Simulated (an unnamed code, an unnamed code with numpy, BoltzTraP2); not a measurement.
# Strain and the band edges of Cd2SeS, part 2 of 2

Wanted: volume and shear deformation potentials of Cd2SeS, with elastic constants from the same runs. The cell was relaxed beforehand at this level; its volume lies 8.7 % under that of the starting entry.

unnamed code; DFT PBEsol+D3(BJ), scalar-relativistic, plane waves, PAW.

So far. Step 5 (Strained cell: uniform, -0.5 %): The pressure is 0.95 GPa.

## Step 8: Strained cell: along z, +0.5 %

A stretch along z gives the potentials and stresses for that axis.

The cell differs from the one that the last finished run ended in (a 4.144 → 4.165 Å, c 6.810 → 6.844 Å; other edges change by under 0.2 %).

input.yaml

```yaml
crystal:
  lattice:
    - [4.1649993141, 0.0, 0.0]
    - [-2.082499657, 3.6069952127, 0.0]
    - [0.0, 0.0, 6.8435616518]
  atoms:
    - { symbol: Cd, position: [0.0, 0.0, 0.4882339107] }
    - { symbol: Cd, position: [0.3333333333, 0.6666666667, 0.010944109] }
    - { symbol: Se, position: [0.3333333333, 0.6666666667, 0.6274700688] }
    - { symbol: S, position: [0.0, 0.0, 0.1213509115] }
kpoints:
  mp_grid: { grid: [6, 6, 4] }
hamiltonian:
  xc: pbesol
  dispersion: d3bj
scf:
  occupations: { method: gaussian, width: 0.01 }
  n_extra_bands: 8
output:
  forces: true
  stress: true
  eigenvalues: true
  eigenstates: { kpoints: [[0.0, 0.0, 0.0], [0.0, 0.0, 0.0]] }
  write_potential: true
  volumetric_format: npy
relax:
  adjacent_minimum: "off"
  f_tol: 0.002
  max_steps: 30
```

The run is started by

```sh
$ dft run input.yaml --threads 2 --pin off --max-ram 5120MiB --backend cpu --events-out ev --progress --plain --runs-dir out
```

Numbers of over 12 decimals in the logs are rounded to 6 here.

What it wrote:

```text
[...]
Crystal: 4 atoms, lattice volume = 102.812 Å³
Basis set: ecut = 420 eV, 1985 PW (Γ), exchange–correlation on 60×60×96 points (8 copies of the dense FFT grid, shifted against one another)
Bands: 39, of which v1, the nominal top of the filled ones, is band 31 counted from 1 (30 counted from 0)
Symmetry: 6 space group operations
[...]
--- Relaxed structure (5 steps of the walk, 5 accepted, 0 SCFs on fresh bases) ---
  F+E_penalty+E_count = -22680.75321770 eV   max|allowed force component| = 8.039e-4 eV/Å
  atoms:
    - { symbol: Cd, position: [0, -2.784250597239181e-17, 0.487757] }
    - { symbol: Cd, position: [0.333333, 0.666667, 0.010224] }
    - { symbol: Se, position: [0.333333, 0.666667, 0.627965] }
    - { symbol: S, position: [0, -2.7627538068193835e-17, 0.122053] }
[key lines of the parts left out:]
SCF converged after 3 iterations
Free energy (F): -22680.753218 eV
Fermi energy:    7.990934 eV
P = ⅓ Tr σ = -0.2988 GPa (-2.988 kbar)
```

Run time: 6 s. Hardware: 2 threads of AMD EPYC 9R45, shared host; peak memory 0.48 GiB.

From the run's Fermi level; bands 1 to 31 are filled. Levels at the listed points:

```csv
k1,k2,k3,band 29 (eV),band 30 (eV),band 31 (eV),band 32 (eV),band 33 (eV),band 34 (eV)
0,0,0,-0.5844,-0.3511,-0.3511,0.351,2.034,5.613
0,0,0,-0.5844,-0.3511,-0.3511,0.351,2.034,5.613
```

## Step 9: Strained cell: along z, -0.5 %

The same strain reversed: the difference of the two runs gives the linear term.

The cell differs from the one that the last finished run ended in (c 6.844 → 6.775 Å).

Changes to input.yaml since step 8:

```diff
@@ -4,3 +4,3 @@
     - [-2.082499657, 3.6069952127, 0.0]
-    - [0.0, 0.0, 6.8435616518]
+    - [0.0, 0.0, 6.775466511]
   atoms:
```

What it wrote:

```text
[...]
Crystal: 4 atoms, lattice volume = 101.789 Å³
Basis set: ecut = 420 eV, 1985 PW (Γ), exchange–correlation on 60×60×96 points (8 copies of the dense FFT grid, shifted against one another)
Bands: 39, of which v1, the nominal top of the filled ones, is band 31 counted from 1 (30 counted from 0)
Symmetry: 6 space group operations
[...]
--- Relaxed structure (5 steps of the walk, 5 accepted, 0 SCFs on fresh bases) ---
  F+E_penalty+E_count = -22680.75330294 eV   max|allowed force component| = 1.155e-3 eV/Å
  atoms:
    - { symbol: Cd, position: [0, -2.775557561562891e-17, 0.488685] }
    - { symbol: Cd, position: [0.333333, 0.666667, 0.011673] }
    - { symbol: Se, position: [0.333333, 0.666667, 0.627017] }
    - { symbol: S, position: [0, -2.775557561562891e-17, 0.120623] }
[key lines of the parts left out:]
SCF converged after 3 iterations
Free energy (F): -22680.753303 eV
Fermi energy:    8.143716 eV
P = ⅓ Tr σ = 0.3173 GPa (3.173 kbar)
```

Wall time 5.9 s (2 threads); peak memory 0.48 GiB; 11 s of CPU time.

From the run's Fermi level; bands 1 to 31 are filled. Levels at the listed points:

```csv
k1,k2,k3,band 29 (eV),band 30 (eV),band 31 (eV),band 32 (eV),band 33 (eV),band 34 (eV)
0,0,0,-0.5675,-0.3723,-0.3723,0.3722,1.97,5.562
0,0,0,-0.5675,-0.3723,-0.3723,0.3722,1.97,5.562
```

## Step 10: Deformation potentials

Levels of different cells share no zero. Differences between bands need none; single edges are taken against the potential at the nuclei and a deep semicore band.

This step: DFT PBEsol+D3(BJ), scalar-relativistic, plane waves, PAW (unnamed code with numpy post-processing).

This step gave:

```yaml
modulus_for_uniform_scaling_voigt: 60.9 GPa
conduction_volume_potential: -4.372 eV, from the deepest semicore band
valence_volume_potential: -2.453 eV, from the deepest semicore band
longitudinal_constants: 81.6, 81.6, 92.4 GPa, along x, y and z of the run's Cartesian frame, ions relaxed
effective_acoustic_potentials: 4.52, 2.85 eV, electrons and holes, as the scattering model takes them: the volume part, with a shear part where a uniaxial potential or b and d were obtained; below cubic symmetry the r.m.s. over the strain directions that were run, each counted once
bulk_modulus: 60.8 GPa
volume_deformation_potential_of_the_gap: -1.919 eV, dE_gap/dlnV
pressure_coefficient_of_the_gap: 30.3 meV/GPa
```

Central differences at +-0.005; hydro per unit volume strain; mean over a degenerate set; potential at the nuclei: smooth potential under a Gaussian of 0.2 Å, mean over atoms; neither reference gives absolute potentials. Deformation, by row:

```csv
strain,band,point,kx (Å⁻¹),ky (Å⁻¹),kz (Å⁻¹),"dE/d(strain), from the electrostatic potential at the nuclei (eV)",the same from the deepest semicore band (eV),lowest branch less the mean (eV),highest branch less the mean (eV)
hydro,conduction,Γ,0,0,0,-4.519,-4.372,-,-
hydro,valence,Γ,0,0,0,-2.6,-2.453,0,0
xx,conduction,Γ,0,0,0,-4.288,-4.161,-,-
xx,valence,Γ,0,0,0,-3.581,-3.453,-1.975,1.975
zz,conduction,Γ,0,0,0,-4.952,-4.845,-,-
zz,valence,Γ,0,0,0,-0.715,-0.609,0,0
```

One per cent more volume, by uniform scaling, moves the gap of 0.73 eV by -19 meV.

## Step 11: Results

| Property | Result |
| --- | --- |
| modulus for uniform scaling (Voigt) | 60.9 GPa |
| conduction volume potential | -4.372 eV, from the deepest semicore band |
| valence volume potential | -2.453 eV, from the deepest semicore band |
| longitudinal constants | 81.6, 81.6, 92.4 GPa, along x, y and z of the run's Cartesian frame, ions relaxed |
| effective acoustic potentials | 4.52, 2.85 eV, electrons and holes, as the scattering model takes them: the volume part, with a shear part where a uniaxial potential or b and d were obtained; below cubic symmetry the r.m.s. over the strain directions that were run, each counted once |
| bulk modulus | 60.8 GPa |
| volume deformation potential of the gap | -1.919 eV, dE_gap/dlnV |
| pressure coefficient of the gap | 30.3 meV/GPa |

In words: The gap changes by -1.92 eV per unit of uniform volume strain, and by 30 meV per GPa of hydrostatic pressure. Uniform shrinking of the cell opens the gap. Differences between bands need no reference. Shifts of a single edge depend on the reference, and neither one used here is absolute. Spin–orbit coupling is left out, which can shift and split bands of the heavier elements. Below cubic symmetry pressure strains the axes unequally, so the pressure coefficient is built from the potentials along the axes and differs from −a/B.

[Launcher and loader lines and one remark on files are left out of these logs.]

[Logs are printed without paths, hosts, clocks, repeated set-up lines and the standing remarks that a program may print on its own settings, such as how far it seeks lower states.]

[Hosts, paths, dates, database ids (printed as entryN), source tags and the programs' standing remarks are cut or masked in the printed files.]
